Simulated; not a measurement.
# Ewald energy of body-centred cubic niobium and its pressure, from the ion-sphere model

A plane-wave calculation of a metal lists among its energies an Ewald term, often far larger than any energy of physical interest. An estimate by hand shows whether the printed value is reasonable, and what pressure this term alone exerts on the cell. Here it is made for body-centred cubic niobium. The first attempt contains an error in one of the two energies; a check exposes it, and it is corrected before the pressure is worked out.

## From the lattice to a sphere

In a periodic crystal the ion-ion, ion-electron and electron-electron energies each diverge at the wave vector $G=0$. The code drops these terms. For the ions this amounts to placing point charges $Ze$ in a uniform background of opposite charge, with density

$$\rho_0=-\frac{Ze}{V_a},$$

where $V_a$ is the volume an atom. The energy sought is the Coulomb energy of ions and background, without the infinite self-energy of each point ion.

The crystal divides into Wigner-Seitz cells, each holding one ion and an equal amount of background charge. The one approximation is to replace each cell by a sphere of the same volume:

$$\frac{4\pi}{3}r_s^3=V_a .$$

Such a sphere is neutral and spherically symmetric, so by Gauss's law it has no field outside. The spheres are therefore taken not to interact, and only the energy within one of them remains.

| quantity | symbol | value | unit | origin |
| --- | --- | --- | --- | --- |
| volume an atom | $V_a$ | 18.119 | Å³ | computed [1] |
| valence charge of the Nb pseudo-ion | $Z$ | 13 | e | property of the data set used in the run |

[1] Computed: unnamed code, plane-wave PAW DFT, PBE; relaxation of a reference phase for chemical potentials.

Constants: $e^2/4\pi\varepsilon_0$ = 14.4 eV Å; 160.22 GPa per eV/Å³.

The volume is computed, not measured. It comes from a relaxation whose starting structure was taken from the Crystallography Open Database.

The runs behind the computed values (settings):

| task | program | k mesh | cutoff | occupations | volume an atom (Å³) |
| --- | --- | --- | --- | --- | --- |
| relaxation | unnamed code | 16×16×16 | 420 eV | fermi-dirac 0.05 eV | 18.119 |

The radius is

$$r_s=\left(\frac{3\times18.119}{4\pi}\right)^{1/3}\ \text{Å}=1.6294\ \text{Å}.$$

## Attraction of the ion to its background

The ion sits at the centre. Adding the contributions of shells of background charge gives

$$E_1=\frac{Ze}{4\pi\varepsilon_0}\int_0^{r_s}\frac{\rho_0}{r}\,4\pi r^2\,dr
=-\frac{3Z^2e^2}{4\pi\varepsilon_0 r_s^3}\int_0^{r_s}r\,dr
=-\frac32\,\frac{Z^2e^2}{4\pi\varepsilon_0r_s}.$$

With $e^2/4\pi\varepsilon_0=14.4$ eV Å,

$$E_1=-1.5\times\frac{13^2\times14.4}{1.6294}\ \text{eV}=-2240.3\ \text{eV}.$$

## Self-energy of the background, first attempt

The background sphere is built up shell by shell. When it has grown to radius $r$ it holds the charge $q=-Ze\,(r/r_s)^3$, and the next shell adds $dq=-3Ze\,r^2dr/r_s^3$. The work is

$$\int\frac{q\,dq}{4\pi\varepsilon_0r}
=\frac{3Z^2e^2}{4\pi\varepsilon_0r_s^6}\int_0^{r_s}r^4\,dr
=\frac35\,\frac{Z^2e^2}{4\pi\varepsilon_0r_s}.$$

The charge interacts with itself, and each pair of charge elements must count only once, so a factor of one half is applied:

$$E_2=0.3\times\frac{13^2\times14.4}{1.6294}\ \text{eV}=448.07\ \text{eV}.$$

The sum is then

$$E=(-2240.3+448.07)\ \text{eV}=-1792.2\ \text{eV}.$$

## A check by the field energy

The self-energy must equal the energy stored in the background's own electric field. Outside the sphere this field has magnitude $Ze/(4\pi\varepsilon_0r^2)$ and stores

$$\frac{\varepsilon_0}{2}\int_{r_s}^{\infty}\left(\frac{Ze}{4\pi\varepsilon_0r^2}\right)^2 4\pi r^2\,dr
=\frac12\,\frac{Z^2e^2}{4\pi\varepsilon_0r_s}.$$

This part alone exceeds the coefficient $3/10$ used above, although the field inside can only add to it. The value of $E_2$ must be wrong.

Inside, the field is $Ze\,r/(4\pi\varepsilon_0r_s^3)$, and its energy is

$$\frac{Z^2e^2}{8\pi\varepsilon_0r_s^6}\int_0^{r_s}r^4\,dr
=\frac1{10}\,\frac{Z^2e^2}{4\pi\varepsilon_0r_s}.$$

The two parts add up to $3/5$, the result of the shell integral before it was halved. The fault is the extra factor of one half. It belongs to the formula $\frac12\int\rho\phi\,dV$, where $\phi$ is the potential of the finished sphere and every pair appears twice. In the shell construction each new shell meets only the charge already in place, so every pair is counted once from the start.

## Corrected energy and pressure

The self-energy is

$$E_2=0.6\times\frac{13^2\times14.4}{1.6294}\ \text{eV}=896.13\ \text{eV},$$

and the electrostatic energy an atom becomes

$$E=E_1+E_2=-\frac9{10}\,\frac{Z^2e^2}{4\pi\varepsilon_0r_s},$$

$$E=(-2240.3+896.13)\ \text{eV}=-1344.2\ \text{eV}.$$

The faulty sum had the coefficient $-6/5$ in place of $-9/10$.

At fixed $Z$ the energy varies as $1/r_s$, hence as $V_a^{-1/3}$, and

$$P=-\frac{dE}{dV_a}=\frac{E}{3V_a}.$$

With 1 eV/Å$^3$ = 160.22 GPa,

$$P=\frac{-1344.2}{3\times18.119}\times160.22\ \text{GPa}=-3962\ \text{GPa}.$$

The negative sign means that this term pulls the crystal together.

## Against the lattice sum

| quantity | model | reference value | unit | model less reference |
| --- | --- | --- | --- | --- |
| electrostatic energy an atom, against the Ewald sum of the run | −1344.2 | −1338.1 (a) | eV | −6.1 (−0.5 %) |

(a) Full calculation, as in [1].

The reference is the Ewald sum of the same plane-wave run, for the same ionic charge and volume. The comparison therefore tests only the replacement of the cell by a sphere. The estimate is too low by 6.1 eV, and the sign is the required one: the ion-sphere energy is a lower bound, the Lieb-Narnhofer bound, for equal point charges in a uniform background.

The miss is small because the body-centred cell is nearly spherical. Its cubic symmetry also rules out a dipole or quadrupole moment, so neighbouring cells interact only through higher moments.

Even so, 6.1 eV is far more than the energy differences between crystal structures. The sphere model gives all structures with one atom species the same energy at equal volume an atom, so it cannot choose between them. That requires the exact lattice sum.

Nor is the pressure one that the metal feels as a whole. The Hartree and ion-electron terms cancel most of it, and the kinetic and exchange-correlation energies together balance the rest. Only the sum of the three electrostatic terms is independent of the convention for $G=0$.

## What limits the accuracy

The formulas give $E\propto Z^2V_a^{-1/3}$ and $P\propto Z^2V_a^{-4/3}$. The charge $Z$ is an exact integer, but it is a choice: the 13 valence electrons include the 4s and 4p shells. With these in the core, $Z$ would be 5 and the energy at the same volume about a seventh as large.

Once $Z$ is chosen, the volume is the uncertain input. An error of 1 % in it would change $E$ by about 0.3 % and $P$ by about 1.3 %. It does not explain the miss against the Ewald sum, which uses the same volume; there the limit is the shape of the cell.

Measured cost: 9.5 s on 1 thread of Intel Xeon at 2.80GHz (Skylake/Cascade Lake), shared host (cell relaxation, PBE, Nb, 1 atom, k-mesh 16×16×16, cutoff 420 eV).
